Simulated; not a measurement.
# TaS2 (P-3m1): phonons up a ladder of methods, part 3 of 3

Which level is worth its cost for the vibrations of TaS2 (P-3m1)?

DFT PBEsol, scalar-relativistic, plane waves, PAW; PAW set soft_1 (the session's first sound run).

So far, highest optical mode at the zone centre (no LO-TO term) (cm⁻¹): step 5 (phonons at this level, spin none, level PBEsol, PAW; PAW …) 375; step 7 (LDA, PAW; PAW set soft_1, cell volume -5.1 %) 380; step 9 (PBE, PAW; PAW set soft_1, cell volume +17.9 %) 362.

**11. Phonons at this level, spin none, level PBE+D3(BJ), PAW; PAW set soft 1**

Level of this step: DFT PBE+D3(BJ), scalar-relativistic, plane waves, PAW; PAW set soft_1.

Phonons at this level's own cell.

Contents of input.yaml:

```yaml
crystal:
  lattice:
    - [3.3285593591, 0.0, 0.0]
    - [-1.6642796796, 2.882616963, 0.0]
    - [0.0, 0.0, 5.7875381325]
  atoms:
    - { symbol: Ta, position: [0.0, 0.0, 0.0] }
    - { symbol: S, position: [0.3333333333, 0.6666666667, 0.2669237712] }
    - { symbol: S, position: [0.6666666667, 0.3333333333, 0.7330762288] }
kpoints:
  mp_grid: { grid: [15, 15, 8] }
hamiltonian:
  xc: pbe
  dispersion: d3bj
  pseudopotentials: { kind: paw, paw: { folder: soft_1 } }
scf:
  occupations: { method: methfessel_paxton, width: 0.2 }
output:
  eigenvalues: true
phonons:
  method: dfpt
```

Started as:

```sh
> dft run input.yaml --threads 4 --pin off --max-ram 16384MiB --backend cpu --events-out ev --progress --plain --runs-dir out
```

Numbers of over 12 decimals in the logs are rounded to 6 here.

The program printed:

```text
[...]
Crystal: 3 atoms, lattice volume = 55.531 Å³
Basis set: ecut = 420 eV, 1111 PW (Γ), exchange–correlation on 48×48×80 points (8 copies of the dense FFT grid, shifted against one another)
Bands: 17, of which v1, the nominal top of the filled ones, is band 13 counted from 1 (12 counted from 0)
Symmetry: 12 space group operations
k-points: 488 of 1800 (irreducible under 2 space group operations, time reversal used)
[...]
pairwise dispersion correction: d3bj (s6 = 1.0, s8 = 0.7875, a1 = 0.4289, a2_bohr = 4.4407), with the weights of each atom's references fixed at the reference crystal's, and the forces and stress that the weights' published response gives there kept as a pressure on the atom's counted neighbours (hamiltonian.dispersion)
  ASR residual per site (eV/Å²): 1.70e-5 1.43e-5 1.43e-5
  Γ frequencies (cm⁻¹): 0.00 0.00 0.00 228.08 228.08 266.36 266.36 374.67 375.82
[...]
[key lines of the parts left out:]
SCF converged after 12 iterations
Free energy (F): -11741.681141 eV
Fermi energy:    11.067756 eV
```

The job ended after 45 s (4 threads of Arm Neoverse V1, shared host; peak memory 1.4 GiB).

Patterns of degenerate modes are one choice out of their space. Modes at Γ, with each element's share of the kinetic energy:

```
mode  frequency (cm⁻¹)  symmetry  Ta %  S %
   1               0.0  acoustic    74   26
   2               0.0  acoustic    74   26
   3               0.0  acoustic    74   26
   4             228.1        Eu    26   74
   5             228.1        Eu    26   74
   6             266.4        Eg     0  100
   7             266.4        Eg     0  100
   8             374.7       A2u    26   74
   9             375.8       A1g     0  100
```

The highest optical mode at the zone centre (no LO-TO term) is 375.8 cm⁻¹, +0.4 cm⁻¹ against the base run, at a volume -2.0 % from the base. Acoustic zeros apart, the lowest mode solved is real, 228 cm⁻¹.

**12. Relaxation at the next level, spin spin-orbit, level PBE+SOC, PAW; PAW set soft 1**

PBE is the common GGA; it tends to give cells a little large. Spin-orbit coupling is switched on, since it can soften modes where heavy elements set the states near the gap or the Fermi level. The cell is relaxed at this level first, starting from the base cell; the level goes from PBEsol, PAW; PAW set soft_1 to PBE+SOC, PAW; PAW set soft_1. More than one thing changes, so a shift can't be laid on one alone.

This step: DFT PBE, spin-orbit coupling, plane waves, PAW; PAW set soft_1.

Contents of input.yaml:

```yaml
crystal:
  lattice:
    - [3.3188914758, 0.0, 0.0]
    - [-1.6594457379, 2.8742443305, 0.0]
    - [0.0, 0.0, 5.9372991214]
  atoms:
    - { symbol: Ta, position: [0.0, 0.0, 0.0] }
    - { symbol: S, position: [0.3333333333, 0.6666666667, 0.2593446249] }
    - { symbol: S, position: [0.6666666667, 0.3333333333, 0.7406553751] }
kpoints:
  mp_grid: { grid: [15, 15, 8] }
hamiltonian:
  xc: pbe
  pseudopotentials: { kind: paw_fr, paw: { folder: soft_1 } }
scf:
  occupations: { method: methfessel_paxton, width: 0.2 }
output:
  forces: true
  stress: true
  eigenvalues: true
magnetization:
  noncollinear: true
  spin_orbit: true
relax:
  adjacent_minimum: "off"
  f_tol: 0.001
  max_steps: 60
  cell: { stress_tol: 0.01 }
```

The program printed:

```text
[...]
non-collinear run that drives no moment, with spin-orbit: no starting moment large enough to seed its density (crystal.atoms[].spin), no starting occupations that ask for one, no magnetisation constraint and no magnetic field, so the semilocal B_xc is pinned to zero
Crystal: 3 atoms, lattice volume = 56.638 Å³
[...]
--- Relaxed structure (12 steps of the walk, 12 accepted, 3 SCFs on fresh bases) ---
[...]
cell:  # Å, volume = 66.7404 Å³
    - [3.376763, 0.0, 0.0]
    - [-1.688382, 2.924363, 0]
    - [0.0, 0, 6.758604]
  atoms:
    - { symbol: Ta, position: [0, 0, 0] }
    - { symbol: S, position: [0.333333, 0.666667, 0.226940] }
    - { symbol: S, position: [0.666667, 0.333333, 0.773060] }
[key lines of the parts left out:]
SCF converged after 10 iterations
Magnetization: |M| = 0.0000 μB,  M = (+0.0000, +0.0000, +0.0000) μB
Free energy (F): -11763.060941 eV
Fermi energy:    8.351513 eV
P = ⅓ Tr σ = -0.0028 GPa (-0.028 kbar)
```

Elapsed: 4.4 min, on 4 threads; peak memory 0.94 GiB.

The steps of the relaxation:

| step | energy less that of the first step (eV) | largest force component (eV/Å) | pressure (GPa) | volume (Å³) |
| --- | --- | --- | --- | --- |
| 1 | 0.0000 | 0.1974 | 4.66 | 56.64 |
| 2 | -0.0249 | 0.2281 | -0.82 | 63.87 |
| 3 | -0.0554 | 0.0204 | 0.00 | 62.46 |
| 4 | -0.0582 | 0.0060 | 0.19 | 62.94 |
| 5 | -0.0593 | 0.0023 | 0.18 | 63.88 |
| 6 | -0.0594 | 0.0007 | 0.04 | 64.58 |
| 7 | -0.0594 | 0.0009 | 0.01 | 64.75 |
| 8* | -0.0646 | 0.0001 | 0.08 | 64.75 |
| 9 | -0.0650 | 0.0085 | 0.05 | 65.70 |
| 10 | -0.0649 | 0.0002 | -0.01 | 66.34 |
| 11 | -0.0649 | 0.0003 | 0.00 | 66.43 |
| 12 | -0.0648 | 0.0008 | 0.00 | 66.58 |
| 13* | -0.0655 | 0.0007 | 0.00 | 66.58 |
| 14 | -0.0655 | 0.0009 | 0.00 | 66.74 |
| 15* | -0.0655 | 0.0009 | 0.00 | 66.74 |

Relaxation steps marked * repeat the geometry before them on a plane-wave basis chosen anew for their cell, so energy and pressure can jump there.

The run keeps the 12 symmetry operations that it works with, so distortions that break them were not tested.

```
     cell as run  before  after   change
           a (Å)   3.319  3.377   +1.7 %
           b (Å)   3.319  3.377   +1.7 %
           c (Å)   5.937  6.759  +13.8 %
volume (Å³/atom)   18.88  22.25  +17.8 %
```

The atoms that moved most (Å, as changes of fractional coordinates times the final cell):

```
atom     dx     dy      dz  length
  S2  0.000  0.000  -0.219   0.219
  S3  0.000  0.000   0.219   0.219
```

Final coordinates:

```xyz
3
Lattice="3.3768 0.0000 0.0000 -1.6884 2.9244 0.0000 0.0000 0.0000 6.7586" Properties=species:S:1:pos:R:3 pbc="T T T"
Ta    0.0000    0.0000    0.0000
S     0.0000    1.9496    1.5338
S     1.6884    0.9748    5.2248
```

The volume is 22.25 Å³/atom, +17.8 % against the base level.

The cell grew by 17.8 % in volume. First to last step the energy falls by 0.066 eV, across changes of basis; the largest move, 0.22 Å, is that of S2 and 1 other atom alike.

**13. Phonons at this level, spin spin-orbit, level PBE+SOC, PAW; PAW set soft 1**

Phonons at this level's own cell.

input.yaml, the sections that differ from step 12:

```yaml
crystal:
  lattice:
    - [3.376763058, 0.0, 0.0]
    - [-1.688381529, 2.9243625908, 0.0]
    - [0.0, 0.0, 6.7586042535]
  atoms:
    - { symbol: Ta, position: [0.0, 0.0, 0.0] }
    - { symbol: S, position: [0.3333333333, 0.6666666667, 0.22693962] }
    - { symbol: S, position: [0.6666666667, 0.3333333333, 0.77306038] }
output:
  eigenvalues: true
phonons:
  method: dfpt
# kpoints, hamiltonian, scf, magnetization: as in step 12
# relax: removed
```

The program printed:

```text
[...]
Crystal: 3 atoms, lattice volume = 66.740 Å³
Basis set: ecut = 420 eV, 1307 PW (Γ), exchange–correlation on 48×48×96 points (8 copies of the dense FFT grid, shifted against one another)
Bands: 34, of which v1, the nominal top of the filled ones, is band 25 counted from 1 (24 counted from 0)
Symmetry: 12 space group operations + 12 with time reversal
[...]
k-point 2: bands = [... 21 lower, 7.5143, 7.6461, 7.6461, 8.4132, 8.4132, 8.4888, 8.4888, 8.9663, ... 5 higher]
  k-point 487: bands = [... 21 lower, 4.7031, 5.6928, 5.6928, 8.9410, 8.9410, 9.5423, 9.5423, 11.1223, ... 5 higher]
[...]
ASR residual: 7.441e-5 → 0.000e0 eV/Å²; symmetrization residual: 1.454e-5 eV/Å²
  ASR residual per site (eV/Å²): 7.44e-5 4.54e-5 4.54e-5
  Γ frequencies (cm⁻¹): 0.00 0.00 0.00 213.40 213.40 254.36 254.36 360.03 361.48
[...]
[key lines of the parts left out:]
SCF converged after 13 iterations
Magnetization: |M| = 0.0000 μB,  M = (+0.0000, +0.0000, +0.0000) μB
Free energy (F): -11763.060941 eV
Fermi energy:    8.351512 eV
```

It took 4.8 min on 4 threads; peak memory 5.5 GiB; 18 min of CPU time.

The highest optical mode at the zone centre (no LO-TO term) is 361.5 cm⁻¹, -13.9 cm⁻¹ against the base run, at a volume +17.8 % from the base. Acoustic zeros apart, the lowest mode solved is real, 213 cm⁻¹.

**14. Side by side**

Times are for 4 threads of Arm Neoverse V1, shared host. Results by setting:

```csv
no.,level,highest optical mode at the zone centre (no LO-TO term) (cm⁻¹),volume per atom (Å³),lowest optical zone-centre mode (cm⁻¹),time,memory (GiB)
1,"PBEsol, PAW; PAW set soft_1",375.4,18.88,227.9,45 s,1.5
2,"LDA, PAW; PAW set soft_1",380.4,17.91,233.7,44 s,1.4
3,"PBE, PAW; PAW set soft_1",362.0,22.26,215.1,53 s,1.6
4,"PBE+D3(BJ), PAW; PAW set soft_1",375.8,18.51,228.1,45 s,1.4
5,"PBE+SOC, PAW; PAW set soft_1",361.5,22.25,213.4,4.8 min,5.5
```

**15. The ladder**

All rungs together, with their cost.

Cost is the CPU time of the rung's last relaxation and its phonon run. Ladder, by row:

| level | volume (Å³/atom) | gap on mesh (eV) | highest optical mode at Γ (cm⁻¹) | lowest solved mode, acoustic zeros apart (cm⁻¹) | highest frequency (cm⁻¹) | zero-point energy (eV/cell) | mean ε∞ | core-minutes |
| --- | --- | --- | --- | --- | --- | --- | --- | --- |
| PBEsol, PAW; PAW set soft_1 | 18.88 | 0 | 375.4 | 227.9 | – | – | – | 3.5 |
| LDA, PAW; PAW set soft_1 | 17.91 | 0 | 380.4 | 233.7 | – | – | – | 4 |
| PBE, PAW; PAW set soft_1 | 22.26 | 0 | 362 | 215.1 | – | – | – | 5.8 |
| PBE+D3(BJ), PAW; PAW set soft_1 | 18.51 | 0 | 375.8 | 228.1 | – | – | – | 4 |
| PBE+SOC, PAW; PAW set soft_1 | 22.25 | 0 | 361.5 | 213.4 | – | – | – | 35.7 |

**16. Results**

```yaml
highest_optical_mode_at_the_zone_centre_no_lo_to_term_pbesol_paw_paw_set_soft_1: 375 cm⁻¹
highest_optical_mode_at_the_zone_centre_no_lo_to_term_lda_paw_paw_set_soft_1: 380 cm⁻¹
highest_optical_mode_at_the_zone_centre_no_lo_to_term_pbe_paw_paw_set_soft_1: 362 cm⁻¹
highest_optical_mode_at_the_zone_centre_no_lo_to_term_pbe_d3_bj_paw_paw_set_soft_1: 376 cm⁻¹
highest_optical_mode_at_the_zone_centre_no_lo_to_term_pbe_soc_paw_paw_set_soft_1: 361 cm⁻¹
```

**Reading.** By the CPU time of the phonon run, the cheapest rung within 2 % of the dearest one (PBE+SOC, PAW; PAW set soft_1, 361 cm⁻¹) in this frequency is PBE, PAW; PAW set soft_1 (362 cm⁻¹). Cost alone does not say which rung is right; that takes a measurement or a higher method. Across the rungs the highest optical mode at the zone centre (no LO-TO term) spans 361 cm⁻¹ (PBE+SOC, PAW; PAW set soft_1) to 380 cm⁻¹ (LDA, PAW; PAW set soft_1), a spread of 5.0 % of the base value, while the cell spans 17.91 (LDA, PAW; PAW set soft_1) to 22.26 Å³/atom (PBE, PAW; PAW set soft_1). The phonon runs cost from 2.7 min (LDA, PAW; PAW set soft_1) to 18 min (PBE+SOC, PAW; PAW set soft_1) of CPU time. The lowest optical mode at Γ spans 213 cm⁻¹ (PBE+SOC, PAW; PAW set soft_1) to 234 cm⁻¹ (LDA, PAW; PAW set soft_1). With no gap, or one that is small against the smearing, the frequencies hang on the k mesh and the smearing, most of all near Kohn anomalies. The phonon runs are without spin polarisation, although the cell has an odd electron count. The PAW files were made for PBE and serve the other functionals too. In the phonons the program treats the change of the C6 weights of the dispersion term with coordination only in part. These are harmonic frequencies at zero temperature: anharmonic shifts, linewidths and thermal expansion are left out.

[Logs are printed without paths, hosts, clocks, repeated set-up lines and the standing remarks that a program may print on its own settings, such as how far it seeks lower states.]

[Hosts, paths, dates, database ids (printed as entryN), source tags and the programs' standing remarks are cut or masked in the printed files.]
